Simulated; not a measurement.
# Starting-point dependence of the GW gap of NaFeN (P6_3mc), part 2 of 2

How much of the starting functional survives in the G0W0 gap of NaFeN (P6_3mc)?

G0W0 on several functionals, plane waves, PAW. Known limits of the many-body steps: not at the basis limit; mesh may overstate the screening; no spin polarisation; d states lean on the start; coarse k mesh.

So far. Step 3 (G0W0 on PBEsol): Against the run with 6×6×2 mesh, 168 empty bands, screening to 100 eV, PAW set soft_1 files on LDA, the gap moves by +0.03 eV, while the start moved by +0.03 eV. Step 4 (G0W0 on PBE): Against the run with 6×6×2 mesh, 168 empty bands, screening to 100 eV, PAW set soft_1 files on PBEsol, the gap moves by +0.019 eV, while the start moved by +0.02 eV.

In doubt: one-shot GW on d or f shells is unsure, so the values of those runs are not to be relied on; masses and optical values from hybrid runs of this build are listed as unsure, which bears on the screening that GW takes from such a start.

## (5) G0W0 on r2SCAN

This step: G0W0 on r2SCAN, plane waves, PAW; PAW set soft_1.

Input file input.yaml:

```yaml
crystal:
  lattice:
    - [2.9791986867, 0.0, 0.0]
    - [-1.4895993434, 2.5800617456, 0.0]
    - [0.0, 0.0, 9.67759076]
  atoms:
    - { symbol: Na, position: [0.66666667, 0.33333333, 0.76069016] }
    - { symbol: Na, position: [0.33333333, 0.66666667, 0.26069016] }
    - { symbol: Fe, position: [0.0, 0.0, 0.51816637] }
    - { symbol: Fe, position: [0.0, 0.0, 0.01816637] }
    - { symbol: "N", position: [0.33333333, 0.66666667, 0.56578347] }
    - { symbol: "N", position: [0.66666667, 0.33333333, 0.06578347] }
kpoints:
  mp_grid: { grid: [6, 6, 2] }
hamiltonian:
  xc: r2scan
  pseudopotentials: { kind: paw, paw: { folder: soft_1 } }
scf:
  occupations: { method: fixed }
gw:
  n_empty_bands: 168
  ecut_chi: 100
  qp_bands: [v2, c2]
  qp_kpoints: band_edges
  screening: { model: contour_deformation }
```

Started as:

```sh
$ dft run input.yaml --threads 2 --pin off --max-ram 92160MiB --backend cuda --events-out ev --progress --plain --runs-dir out --devices 1 --max-vram 13GiB
```

Numbers of over 12 decimals in the logs are rounded to 6 here.

The log of the run:

```text
GPUs: using 1 of 1 available (devices: 1).
[...]
GPU FFT provider: cuFFT
GPU libraries: cuBLAS 13.8.2, cuFFT 12.4.0, cuSOLVER 12.3.4
Crystal: 6 atoms, lattice volume = 74.387 Å³
Basis set: ecut = 500 eV, 1907 PW (Γ), exchange–correlation on 96×96×288 points (64 copies of the dense FFT grid, shifted against one another)
Bands: 36, of which v1, the nominal top of the filled ones, is band 30 counted from 1 (29 counted from 0)
[...]
10    29      9.0476   -32.6689     4.3741   -29.1685  0.5977     9.8867     9.9214  root ?
[...]
13    29      9.4078   -29.9513     3.7700   -26.9204  0.6256    10.1289    10.1470  root
    13    30      9.4078   -29.9513     3.7700   -26.9204  0.6256    10.1289    10.1470  root
    13    31     10.3508   -24.4260    -3.7607   -29.1115  0.6326    11.3399    11.2756  root
    13    32     10.3508   -24.4260    -3.7607   -29.1115  0.6326    11.3399    11.2756  root
[key lines of the parts left out:]
SCF converged after 11 iterations
Free energy (F): -12718.638252 eV
Fermi energy:    9.810304 eV
```

It took 26 s on 1 × NVIDIA H100 80GB HBM3 (shared by 6 runs) with 2 threads of AMD EPYC 7R13 (Zen 3), shared host; peak memory 1.3 GiB; 34 s of CPU time.

Numbers from this step:

```yaml
bands_summed: 198
rpa_eps_infinity_on_this_mesh_eigenvalues: 5.276, 26.60, 26.60
plane_waves_in_the_screening_matrix: 177
g0w0_gap_on_the_mesh: 0.7761 eV
k_of_the_valence_top: 0.1667, 0.1667, 0
k_of_the_conduction_bottom: 0.3333, 0.3333, -0.5
starting_gap_on_the_mesh: 0.5405 eV
least_direct_g0w0_gap_on_the_computed_points: 1.127 eV
```

Against the run with 6×6×2 mesh, 168 empty bands, screening to 100 eV, PAW set soft_1 files on PBE, the gap moves by +0.05 eV, while the start moved by +0.20 eV.

## (6) G0W0 on HSE06

This step: G0W0 on HSE06, plane waves, PAW; PAW set soft_1.

Changes to input.yaml since step 5:

```diff
@@ -15,3 +15,3 @@
 hamiltonian:
-  xc: r2scan
+  xc: hse06
   pseudopotentials: { kind: paw, paw: { folder: soft_1 } }
```

The log of the run:

```text
GPUs: using 1 of 1 available (devices: 1).
[...]
davidson cushion auto → on  (no smearing: the cushion is to keep the highest requested band from converging to the state above it; pin scf.eigensolver.cushion to override)
[...]
GPU FFT provider: cuFFT
GPU libraries: cuBLAS 13.8.2, cuFFT 12.4.0, cuSOLVER 12.3.4
Crystal: 6 atoms, lattice volume = 74.387 Å³
Basis set: ecut = 420 eV, 1401 PW (Γ)
[...]
1    31     12.2061   -17.1194    -3.2582   -20.8321  0.7055    12.6650    12.6606  root
     1    32     12.2061   -17.1194    -3.2582   -20.8321  0.7055    12.6650    12.6606  root
[...]
13    29      8.6959   -27.3871     3.1386   -25.2298  0.6719     9.6548     9.6773  root
    13    30      8.6959   -27.3871     3.1386   -25.2298  0.6719     9.6548     9.6773  root
    13    31     10.6276   -23.7873    -2.3464   -26.9380  0.6672    11.4568    11.4319  root
    13    32     10.6276   -23.7873    -2.3464   -26.9380  0.6672    11.4568    11.4319  root
[key lines of the parts left out:]
Free energy (F): -12696.460175 eV
Fermi energy:    9.313210 eV
```

The job ended after 47 s (1 × NVIDIA H100 80GB HBM3 (shared by 6 runs) with 2 threads; peak memory 1.6 GiB).

This step gave:

* bands summed: 198
* RPA ε∞ on this mesh (eigenvalues): 4.780, 19.75, 19.75
* plane waves in the screening matrix: 177
* G0W0 gap on the mesh: 1.054 eV
* k of the valence top: 0.1667, 0.1667, 0
* k of the conduction bottom: 0, -0.5, 0
* starting gap on the mesh: 1.189 eV
* least direct G0W0 gap on the computed points: 1.673 eV

Against the run with 6×6×2 mesh, 168 empty bands, screening to 100 eV, PAW set soft_1 files on r2SCAN, the gap moves by +0.28 eV, while the start moved by +0.65 eV.

## (7) G0W0 on PBE0

This step: G0W0 on PBE0, plane waves, PAW; PAW set soft_1.

Changes to input.yaml since step 6:

```diff
@@ -15,3 +15,3 @@
 hamiltonian:
-  xc: hse06
+  xc: pbe0
   pseudopotentials: { kind: paw, paw: { folder: soft_1 } }
```

The log of the run:

```text
GPUs: using 1 of 1 available (devices: 1).
[...]
GPU FFT provider: cuFFT
GPU libraries: cuBLAS 13.8.2, cuFFT 12.4.0, cuSOLVER 12.3.4
Crystal: 6 atoms, lattice volume = 74.387 Å³
Basis set: ecut = 420 eV, 1401 PW (Γ)
Bands: 36, of which v1, the nominal top of the filled ones, is band 30 counted from 1 (29 counted from 0)
Symmetry: 12 space group operations
[...]
k-points: 14 of 72
[...]
1    31     12.5722   -17.0545    -3.1294   -20.3894  0.7271    12.7785    12.7777  root
     1    32     12.5722   -17.0545    -3.1294   -20.3894  0.7271    12.7785    12.7777  root
[...]
13    29      8.3315   -27.2910     3.0394   -25.4980  0.7021     9.5527     9.5779  root
    13    30      8.3315   -27.2910     3.0394   -25.4980  0.7021     9.5527     9.5779  root
    13    31     10.9946   -23.7511    -2.1964   -26.5087  0.6989    11.5617    11.5557  root
    13    32     10.9946   -23.7511    -2.1964   -26.5087  0.6989    11.5617    11.5557  root
[key lines of the parts left out:]
Free energy (F): -12697.180868 eV
Fermi energy:    8.970338 eV
```

Run time: 46 s. Hardware: 1 × NVIDIA H100 80GB HBM3 (shared by 6 runs) with 2 threads; peak memory 1.6 GiB.

Numbers from this step:

```yaml
bands_summed: 198
rpa_eps_infinity_on_this_mesh_eigenvalues: 4.260, 15.42, 15.42
plane_waves_in_the_screening_matrix: 177
g0w0_gap_on_the_mesh: 1.215 eV
k_of_the_valence_top: 0.1667, 0.1667, 0
k_of_the_conduction_bottom: 0, -0.5, 0
starting_gap_on_the_mesh: 1.856 eV
least_direct_g0w0_gap_on_the_computed_points: 1.820 eV
```

Against the run with 6×6×2 mesh, 168 empty bands, screening to 100 eV, PAW set soft_1 files on HSE06, the gap moves by +0.16 eV, while the start moved by +0.67 eV.

## (8) G0W0 on Hartree-Fock

This step: G0W0 on Hartree-Fock, plane waves, PAW; PAW set soft_1.

Changes to input.yaml since step 7:

```diff
@@ -15,3 +15,3 @@
 hamiltonian:
-  xc: pbe0
+  xc: hf
   pseudopotentials: { kind: paw, paw: { folder: soft_1 } }
```

The log of the run:

```text
GPUs: using 1 of 1 available (devices: 1).
[...]
GPU FFT provider: cuFFT
GPU libraries: cuBLAS 13.8.2, cuFFT 12.4.0, cuSOLVER 12.3.4
Crystal: 6 atoms, lattice volume = 74.387 Å³
Basis set: ecut = 420 eV, 1401 PW (Γ)
Bands: 36, of which v1, the nominal top of the filled ones, is band 30 counted from 1 (29 counted from 0)
Symmetry: 12 space group operations
[...]
k-points: 14 of 72
[...]
1    31     15.8544   -12.6625    -2.0990   -12.6728  0.8770    13.7814    13.7656  root
     1    32     15.8544   -12.6625    -2.0990   -12.6728  0.8770    13.7814    13.7656  root
[...]
13    29      7.1315   -25.2074     2.5347   -25.1773  0.8569     9.6098     9.6361  root
    13    30      7.1315   -25.2074     2.5347   -25.1773  0.8569     9.6098     9.6361  root
    13    31     15.7130    -8.8729    -3.6368    -8.8936  0.8740    12.1473    12.0970  root
    13    32     15.7130    -8.8729    -3.6368    -8.8936  0.8740    12.1473    12.0970  root
[key lines of the parts left out:]
Free energy (F): -12594.151040 eV
Fermi energy:    7.131547 eV
```

Elapsed: 65 s, on 1 × NVIDIA H100 80GB HBM3 (shared by 6 runs) with 2 threads; peak memory 1.7 GiB.

Numbers from this step:

```
bands summed                                 : 198
RPA ε∞ on this mesh (eigenvalues)            : 2.510, 2.665, 2.665
plane waves in the screening matrix          : 177
G0W0 gap on the mesh                         : 2.461 eV
k of the valence top                         : 0.3333, 0.3333, -0.5
k of the conduction bottom                   : 0.3333, 0.3333, -0.5
starting gap on the mesh                     : 7.643 eV
least direct G0W0 gap on the computed points : 2.461 eV
```

Against the run with 6×6×2 mesh, 168 empty bands, screening to 100 eV, PAW set soft_1 files on PBE0, the gap moves by +1.25 eV, while the start moved by +5.79 eV.

## (9) The starts together

All on the 6×6×2 mesh with 168 empty bands and screening to 100 eV. Times are wall times on 1 × NVIDIA H100 80GB HBM3 (shared by 6 runs) with 2 threads of AMD EPYC 7R13 (Zen 3), shared host, good to a factor of about two.

| start | starting gap (eV) | shift (eV) | G0W0 gap (eV) | RPA ε∞ (harmonic mean) | Z (valence, conduction) | time |
| --- | --- | --- | --- | --- | --- | --- |
| LDA | 0.28 | +0.39 | 0.67 | 14.03 | 0.64, 0.62 | 28 s |
| PBEsol | 0.31 | +0.39 | 0.70 | 13.57 | 0.64, 0.62 | 31 s |
| PBE | 0.34 | +0.38 | 0.72 | 13.35 | 0.64, 0.62 | 17 s |
| r2SCAN | 0.54 | +0.24 | 0.78 | 11.33 | 0.65, 0.63 | 26 s |
| HSE06 | 1.19 | −0.14 | 1.05 | 9.66 | 0.68, 0.69 | 47 s |
| PBE0 | 1.86 | −0.64 | 1.21 | 8.23 | 0.71, 0.72 | 46 s |
| Hartree-Fock | 7.64 | −5.18 | 2.46 | 2.61 | 0.86, 0.87 | 65 s |

The parts of the quasiparticle energy at the two band edges (eV; QP = start + Σx + Σc − Vxc):

| run | edge | start | Σx | Σc | Vxc | Z | QP |
| --- | --- | --- | --- | --- | --- | --- | --- |
| LDA | valence top | 9.56 | -27.37 | 2.23 | -25.90 | 0.64 | 10.32 |
| LDA | conduction bottom | 9.84 | -24.94 | -3.62 | -29.71 | 0.62 | 10.99 |
| PBEsol | valence top | 9.78 | -27.40 | 2.34 | -25.65 | 0.64 | 10.38 |
| PBEsol | conduction bottom | 10.10 | -24.87 | -3.56 | -29.41 | 0.62 | 11.08 |
| PBE | valence top | 9.92 | -27.52 | 2.39 | -25.70 | 0.64 | 10.50 |
| PBE | conduction bottom | 10.26 | -24.84 | -3.57 | -29.37 | 0.62 | 11.22 |
| r2SCAN | valence top | 9.81 | -27.88 | 2.53 | -26.04 | 0.65 | 10.50 |
| r2SCAN | conduction bottom | 10.35 | -24.43 | -3.76 | -29.11 | 0.63 | 11.28 |

## (10) Summary of results

| Item | Value |
| --- | --- |
| G0W0@LDA | 0.67 eV (start 0.28 eV) |
| G0W0@PBEsol | 0.70 eV (start 0.31 eV) |
| G0W0@PBE | 0.72 eV (start 0.34 eV) |
| G0W0@r2SCAN | 0.78 eV (start 0.54 eV) |
| G0W0@HSE06 | 1.05 eV (start 1.19 eV) |
| G0W0@PBE0 | 1.21 eV (start 1.86 eV) |
| G0W0@Hartree-Fock | 2.46 eV (start 7.64 eV) |
| known limits | not at the basis limit; mesh may overstate the screening; no spin polarisation; d states lean on the start; coarse k mesh |

The starting gaps span 7.36 eV and the G0W0 gaps 1.79 eV. Between LDA and Hartree-Fock, 1.79 eV of the 7.36 eV survives, 24 %. On HSE06, PBE0 and Hartree-Fock the correction is negative: that start lies above its own G0W0 value. The smallest correction, −0.14 eV, is on HSE06, the start nearest to reproducing itself. Bands and cutoff are finite, so the gap is not at the basis limit. The miss can reach some tenths of an eV and take either sign; the mesh is an error of its own. The 6×6×2 mesh is coarse for this cell (its supercell is 18 Å along the shortest edge). The RPA ε∞ on it, from the LDA start, is 6.23 and 37.54; such meshes misread the long-range screening, most where the gap is narrow. The program warns that the mesh is coarse for exact exchange, which bears on the hybrid start's gap. For the LDA and PBEsol start: The RPA ε∞ on this mesh reaches over 25; with a narrow direct gap a coarse mesh can overstate it, and the correction is then too small. The runs have no spin polarisation. For a closed low-spin shell that is the natural state; where a d or f shell is open it is a constraint, and the gap is then not the crystal's own. With d states at the gap, one-shot GW leans hard on its start.

[Paths, hosts, dates, memory and timing lines, banners, echoed tables and standing remarks are left out of the program output.]

[Logs are printed without paths, hosts, clocks, repeated set-up lines and the standing remarks that a program may print on its own settings, such as how far it seeks lower states.]

[Runs of the session that timed out or met a known fault of the program may be left out.]

[Cells called generated may have been cut or substituted from an entry of the Crystallography Open Database or the Materials Project.]

[Hosts, paths, dates, database ids (printed as entryN), source tags and the programs' standing remarks are cut or masked in the printed files.]
